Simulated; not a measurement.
# Formation energy and levels of the vacancy V_O in Li2O (Fm-3m), part 2 of 2

Wanted: the transition levels of a vacancy in Li2O (Fm-3m), from a cell of 81 host atoms with 1 O taken out.

Place-levels on PBEsol runs: charge-transition levels and formation energies with image-charge correction and potential alignment at the atomic sites; PAW set soft_1.

So far. Step 3 (place-levels, PBEsol): Under PBEsol the gap is 4.88 eV, (+2/+1) 1.19, (+1/0) 2.55, (0/−1) 5.02 (outside the gap) (with band filling) eV.

### 3. place-levels, PBEsol (continued)

Chemical potentials of the elements' reference phases, run alike. Formation energies (elemental references), with the Fermi level at the valence top and at the conduction bottom (gap 4.88 eV):

```csv
charge,at valence top (eV),at conduction bottom (eV),correction included (eV)
+2,2.96,12.72,1.00
+1,4.14,9.03,0.19
0,6.70,6.70,0.00
−1,11.71,6.83,-0.05
```

Fermi level (eV), lowest formation energy (eV) and a bar from the least value:
```
     0.00       2.96 
     0.44       3.84 #######
     0.89       4.73 ##############
     1.33       5.47 ####################
     1.77       5.92 ########################
     2.22       6.36 ###########################
     2.66       6.70 ##############################
     3.11       6.70 ##############################
     3.55       6.70 ##############################
     3.99       6.70 ##############################
     4.44       6.70 ##############################
     4.88       6.70 ##############################
```

### 4. Effect of the sampling

The relaxations' own energies give the levels at their sampling, for comparison.

Input file levels.relax_mesh.yaml:

```yaml
host:
  run: host.relax.run
states: [qm1_M1.relax.run, q0.relax.run, qp1_M1.relax.run, qp2.relax.run]
chemical_potentials:
  O:
    energy: -558.291301
    dataset: <sha256 of the dataset>
```

Launch:

```console
dft place-levels levels.relax_mesh.yaml -- --threads 4 --pin off --max-ram 7536MiB
```

Numbers of over 12 decimals in the logs are rounded to 6 here.

What it wrote:

```text
(+2/+1) 1.120 eV above the valence edge, 3.749 eV under the conduction edge
(+1/0) 2.488 eV above the valence edge, 2.381 eV under the conduction edge
[...]
formation energy of charge +2: +2.951 eV with the Fermi level at the valence edge
formation energy of charge +1: +4.070 eV with the Fermi level at the valence edge
formation energy of charge 0: +6.559 eV with the Fermi level at the valence edge
formation energy of charge -1: +11.552 eV with the Fermi level at the valence edge
  edges by pbesol, gap 4.869 eV; the host is sampled to repeats of 9.71 Å
[... the lines on each state left out ...]
```

Wall time 0.17 s (4 threads of Arm Neoverse V1, shared host).

Levels between neighbouring charges, in eV above the valence top:

```csv
,gap (eV),(+2/+1),(+1/0),(0/−1)
"one point at (¼, ¼, ¼)",4.87,1.12,2.49,4.99
a 2×2×2 shifted mesh,4.88,1.19,2.55,5.02
```

Going from one point at (¼, ¼, ¼) to a 2×2×2 shifted mesh moves the levels that carry no band-filling term by up to 0.07 eV and formation energies against the elements by up to 0.16 eV; band-filling terms, which differ between samplings, are in these energies.

### 5. Levels against the band edges, r2SCAN

r2SCAN on the same structure is run to see how far the result rests on the functional, though not on the errors that semilocal functionals share; the sampling changes too, to one point at (¼, ¼, ¼), so differences hold both changes.

Input file qm1_M1.r2scan/input.yaml:

```yaml
crystal:
  checkpoint: "../qm1_M1.relax.run"
  host: checkpoint
total_charge: -1
basis:
  ecutwfc: 500
  xc_grid: 2
hamiltonian:
  xc: r2scan
  pseudopotentials: { kind: paw, paw: { folder: soft_1 } }
kpoints:
  mp_grid: { grid: [1, 1, 1], shift: [0.25, 0.25, 0.25] }
magnetization:
  spin_polarized: true
  initial_magnetization: 1
  spin_locking: { lock_magnetization: hard }
scf:
  occupations: { method: fermi_dirac, width: 0.01 }
  max_iter: 100
output:
  forces: true
  eigenvalues: true
  charged_corrections:
    epsilon: 2.94
    static_epsilon: 7.44
    defect_position: [0.666667, 0.333333, 0.666667]
  eigenstates: { localisation: true }
  populations: true
  efg: {}
checkpoint:
  write: "../qm1_M1.r2scan.run"
  compress: false
  write_wavefunctions: false
  write_every: 100000
```

Wall time 95 s (4 threads); peak memory 2.5 GiB; 6.3 min of CPU time.

Input file levels.r2scan.yaml:

```yaml
host:
  run: host.r2scan.run
states: [qm1_M1.r2scan.run, q0.r2scan.run, qp1_M1.r2scan.run, qp2.r2scan.run]
geometry_from:
  qm1_M1.r2scan.run: qm1_M1.relax.run
  q0.r2scan.run: q0.relax.run
  qp1_M1.r2scan.run: qp1_M1.relax.run
  qp2.r2scan.run: qp2.relax.run
  host.r2scan.run: host.relax.run
chemical_potentials:
  O:
    energy: -565.989614
    dataset: <sha256 of the dataset>
```

Launch:

```console
dft place-levels levels.r2scan.yaml -- --threads 4 --pin off --max-ram 7536MiB
```

What it wrote:

```text
(+2/+1) 1.321 eV above the valence edge, 4.430 eV under the conduction edge
(+1/0) 2.958 eV above the valence edge, 2.794 eV under the conduction edge
[...]
formation energy of charge +2: +2.864 eV with the Fermi level at the valence edge
formation energy of charge +1: +4.186 eV with the Fermi level at the valence edge
formation energy of charge 0: +7.143 eV with the Fermi level at the valence edge
formation energy of charge -1: +13.069 eV with the Fermi level at the valence edge
  edges by r2scan, gap 5.752 eV; the host is sampled to repeats of 9.71 Å
[... the lines on each state left out ...]
```

The job ended after 0.29 s (4 threads).

Under r2SCAN the gap is 5.75 eV, (+2/+1) 1.32, (+1/0) 2.96, (0/−1) 5.93 (outside the gap) (with band filling) eV.

### 6. Cost and result

Levels between neighbouring charges, in eV above each run's own valence top:

```csv
,gap (eV),(+2/+1),(+1/0),(0/−1),CPU time a state at this stage (restarts are quicker than cold starts)
"PBEsol, 2×2×2 shifted mesh",4.88,1.19,2.55,5.02,6.6 min
"r2SCAN on PBEsol structures, (¼, ¼, ¼)",5.75,1.32,2.96,5.93,3.8 min
```

### 7. Summary of results

```yaml
gap_of_the_host: 4.88 eV (PBEsol)
level_plus_2_plus_1: 1.19 eV above the valence top
level_plus_1_over_0: 2.55 eV above the valence top
level_0_minus_1: 5.02 eV above the valence top, past the conduction bottom (5.39 eV above the valence top without the band-filling term)
lowest_of_the_charges_placed_just_above_the_valence_top_0p02_ev: +2
lowest_of_the_charges_placed_just_below_the_conduction_bottom_0p02_ev: 0
lowest_formation_energy_at_mid_gap_of_the_charges_run_elemental_references: 6.59 eV
```

In words: Of the charges placed (−1, 0, +1 and +2), the lowest changes at 1.19 eV (+2/+1) and 2.55 eV (+1/0) above the valence top, in a gap of 4.88 eV. Charges above +2 were not placed, so these runs say nothing of levels that involve them. States placed: +2 at 0 μB; +1 at 1 μB; 0 at 0 μB; −1 at 1 μB. Other spin states or structures, where not listed, weren't placed. The program finds carriers beyond a band edge of the host and adds a band-filling term at charge −1 (-0.38 eV); steps to such a charge show no bound level, and a defect level inside a band would be read the same way. Going from one point at (¼, ¼, ¼) to a 2×2×2 shifted mesh moves the levels that carry no band-filling term by up to 0.07 eV and formation energies against the elements by up to 0.16 eV; band-filling terms, which differ between samplings, are in these energies. The program doubts the alignment of potentials for at least one state, a sign that the cell is small. Keep in mind: PBEsol makes the gap too small and tends to spread out bound carriers; where a gas molecule sets a chemical potential or the host's formation energy, its binding is uncorrected; force components of up to 0.15 eV/Å remain in a run at the final settings.

[Logs are printed without paths, hosts, clocks, repeated set-up lines and the standing remarks that a program may print on its own settings, such as how far it seeks lower states.]

[Hosts, paths, dates, database ids (printed as entryN), source tags and the programs' standing remarks are cut or masked in the printed files.]

[Where a table of states has a column of steps, it counts the stored structures, which are thinned; the runs took as many ionic steps or more.]

[A defect's name tells the site on which it was built; relaxed atoms can leave that site.]

[For some hosts the program warned that the k-mesh of the response run may be too coarse for force constants and the static dielectric constant; such warnings are not shown here.]
